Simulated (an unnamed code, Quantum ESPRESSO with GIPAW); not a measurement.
# 19F and 71Ga NMR of K3GaF6, calculated, part 2 of 2

What would the 19F NMR spectrum of K3GaF6 look like, and which site gives which line?

Quantum ESPRESSO with GIPAW; PBE.

So far. Step 3 (Magnetic response): Ga, K(1) and K(2) sit on cubic site symmetry, where the tensor must be isotropic. An axis of order three or more runs through F, so two principal values coincide and the skew is ±1. In this run the largest span is that of F (site symmetry 4mm), with principal values 280.1, 280.1 and 367.9 ppm. On F the most shielded direction lies along its short bond to Ga: a field along the bond can't mix the bonding orbital with those across it, so the paramagnetic term is smallest there.

## 4. From shieldings to shifts

Spectra are read against a reference compound, and shifts rise as shieldings fall. A slope other than one corrects for the functional's tendency to overstate or understate differences of shielding.

Reference lines, from the same functional and files: 19F: δ = (115.5 − σ) / 1.179, zero at CFCl3, fitted to 7 measured values, from BaF2, CdF2, KF, LiF, MgF2, NaF and ZnF2, with a scatter of 6.5 ppm r.m.s. (CaF2 fall off this line, as semilocal functionals put their cations' empty d or f shells too low, and are left out), on σ without the shape term. Kinds of site that fitted badly were split off after the misses were seen, so the scatter is that of the points kept.

Covalently bonded atoms count as neighbours within 1.18 times the sum of their radii. Otherwise a cation's neighbours lie within 1.2 times its shortest bond (1.3 for large cations, each anion's radius taken off where they differ), and an anion's are the cations that count it.

| site | atom no. | atoms in cell | surroundings | bonds (Å) | δ_iso (ppm) |
| --- | --- | --- | --- | --- | --- |
| Ga | 1 | 1 | GaF6 | 1.818 | - |
| K(1) | 2 | 1 | KF6 | 2.515 | - |
| K(2) | 3 | 2 | KF12 | 3.083 | - |
| F | 5 | 6 | bound to GaK5 | 1.82 to 3.08 | -164.4 |

By surroundings the K shieldings are 6-coordinate: 1166.3; 12-coordinate: 1247.6 ppm.

Simulated spectrum: 19F MAS at 30 kHz, 18.8 T (753.5 MHz), lines broadened by 2 ppm; rigid lattice, with dipolar and J couplings left out. Its lines over 1.5 % of the strongest:

| δ (ppm) | area |
| --- | --- |
| -124.6 | 0.13 |
| -164.4 | 1.00 |
| -204.2 | 0.09 |
| -244.0 | 0.03 |

Spinning sidebands lie 39.8 ppm apart.

## 5. What the settings change

Each row names what was changed: another cutoff tests the basis.

Changes of σ_iso (ppm) against the run above (PBE, cutoffs 70 and 420 Ry, mesh 3×3×3).

| run | f-sum miss | Ga | K(1) | K(2) | F |
| --- | --- | --- | --- | --- | --- |
| cutoffs 85 and 510 Ry | 0.0015 | +0.3 | -0.2 | -0.2 | -0.2 |

## 6. A bad input

For contrast, the same job on a spoilt input.

The input, scf.in:

```
&control
  calculation = 'scf'
  prefix = 'x'
  outdir = './tmp/'
  pseudo_dir = './'
/
&system
  ibrav = 0
  nat = 10
  ntyp = 3
  ecutwfc = 70
  ecutrho = 420
  nbnd = 41
/
&electrons
  conv_thr = 1.0d-05
  mixing_beta = 0.7
  electron_maxstep = 100
/
ATOMIC_SPECIES
  Ga 69.723 Ga.pbe-dn-kjpaw_psl.1.0.0-gipaw.UPF
  K 39.098 K.pbe-spn-kjpaw_psl.1.0.0-gipaw.UPF
  F 18.998 F.pbe-n-kjpaw_psl.1.0.0-gipaw.UPF
CELL_PARAMETERS angstrom
  0.00000000 4.33245000 4.33245000
  4.33245000 0.00000000 4.33245000
  4.33245000 4.33245000 0.00000000
ATOMIC_POSITIONS crystal
  Ga 0.50000000 0.50000000 0.50000000
  K 0.00000000 0.00000000 0.00000000
  K 0.75000000 0.75000000 0.75000000
  K 0.25000000 0.25000000 0.25000000
  F 0.70980000 0.70980000 0.29020000
  F 0.29020000 0.29020000 0.70980000
  F 0.70980000 0.29020000 0.70980000
  F 0.29020000 0.70980000 0.70980000
  F 0.29020000 0.70980000 0.29020000
  F 0.70980000 0.29020000 0.29020000
K_POINTS automatic
  3 3 3 0 0 0
```

The run is started by

```bash
$ mpirun -np 4 pw.x -nk 4 -in scf.in > scf.out
```

This SCF reached its threshold; then the response:

The input, nmr.in:

```
&inputgipaw
  job = 'nmr'
  prefix = 'x'
  tmp_dir = './tmp/'
  restart_mode = 'from_scratch'
  verbosity = 'low'
  q_gipaw = 0.01
  spline_ps = .true.
  conv_threshold = 1.0d-14
  use_nmr_macroscopic_shape = .true.
  pawproj(1) = .true.
  pawproj(2) = .true.
  pawproj(3) = .true.
/
```

The run is started by

```bash
$ mpirun -np 4 gipaw.x -nk 4 -in nmr.in > nmr.out
```

The log of the run:

```text
[banner, memory and clock lines left out]
[a note of our patched build left out]

     Parallelizing q-star over 1 images

     IMPORTANT: XC functional enforced from input :
     Exchange-correlation= PBE
                           (   1   4   3   4   0   0   0)
     Any further DFT definition will be discarded
     Please, verify this is what you really want

     In Ga.pbe-dn-kjpaw_psl.1.0.0-gipaw.UPF the largest augmentation function (projectors 3 and 5, L = 1) is 5.5 times
     as large as its charge; the limit is 4.5
     Functions over the limit replaced by smooth ones with the moment of the charge, as in the saved run: 1
[...]
projs nearly linearly dependent: l=0  n1,n2= 1, 2  s=  0.99585241
[...]
alpha_pv=     53.3170 eV

     spline_ps is .false., expect some extrapolation errors

     q-space interpolation up to    84.00 Rydberg

     GIPAW job: nmr
     NMR macroscopic correction: yes
             0.6667          0.0000          0.0000
             0.0000          0.6667          0.0000
             0.0000          0.0000          0.6667
[...]
Ga      1    anisotropy:      0.00    eta:    0.0000
[...]
Atom  2  K   pos: (  0.000000  0.000000  0.000000)  Total sigma:        1171.77
[...]
K       2    anisotropy:     -0.00    eta:    0.0000
[...]
Atom  3  K   pos: (  1.060660  1.060660  1.060660)  Total sigma:        1253.14
[...]
K       3    anisotropy:      0.00    eta:    0.0000
[...]
Atom  4  K   pos: (  0.353553  0.353553  0.353553)  Total sigma:        1253.14
[...]
Atom  5  F   pos: (  0.707107  0.707107  1.003809)  Total sigma:         315.28
[...]
F       5    anisotropy:     87.71    eta:    0.0000
[...]
Atom  6  F   pos: (  0.707107  0.707107  0.410405)  Total sigma:         315.28
[...]
Atom  7  F   pos: (  0.707107  1.003809  0.707107)  Total sigma:         315.28
[...]
Atom  8  F   pos: (  1.003809  0.707107  0.707107)  Total sigma:         315.28
[...]
Atom  9  F   pos: (  0.707107  0.410405  0.707107)  Total sigma:         315.28
[...]
Atom 10  F   pos: (  0.410405  0.707107  0.707107)  Total sigma:         315.28
[...]
```

The run ends without an error, but the fault (a loose SCF threshold) moves σ_iso of Ga by -0.8 ppm (both without the shape term); the f-sum rule is missed by 0.0046 electrons. Here the result hardly suffers, which can't be known without the sound run. Errors of the ground-state wavefunctions pass into the induced current.

## 7. What came out

* 19F shift: -164.4 ppm
* 71Ga shielding without shape term: 1652 ppm
* 39K shielding without shape term: 1166.3, 1247.6 ppm

What this shows: 19F has one site (bound to GaK5), with isotropic shift -164.4 ppm. Going to cutoffs 85 and 510 Ry changes no isotropic shielding by more than 0.26 ppm, so the main run is converged in that respect. A finer mesh was not carried through on these files. This build of gipaw.x prints that it is not audited and that its numbers are no references by themselves. It also reports spline_ps as false although the input sets it; why was not traced.

[Banner, clock, file and message-heading lines were taken out of the pw.x and gipaw.x logs.]

[Logs are printed without paths, hosts, clocks, repeated set-up lines and the standing remarks that a program may print on its own settings, such as how far it seeks lower states.]

[Hosts, paths, dates, database ids (printed as entryN), source tags and the programs' standing remarks are cut or masked in the printed files.]

[Where no reference line passes its bar on scatter, no shift is given, so a measured shift of this compound may stand uncompared.]

[This study's Quantum ESPRESSO runs used a patched development version (8.0dev).]
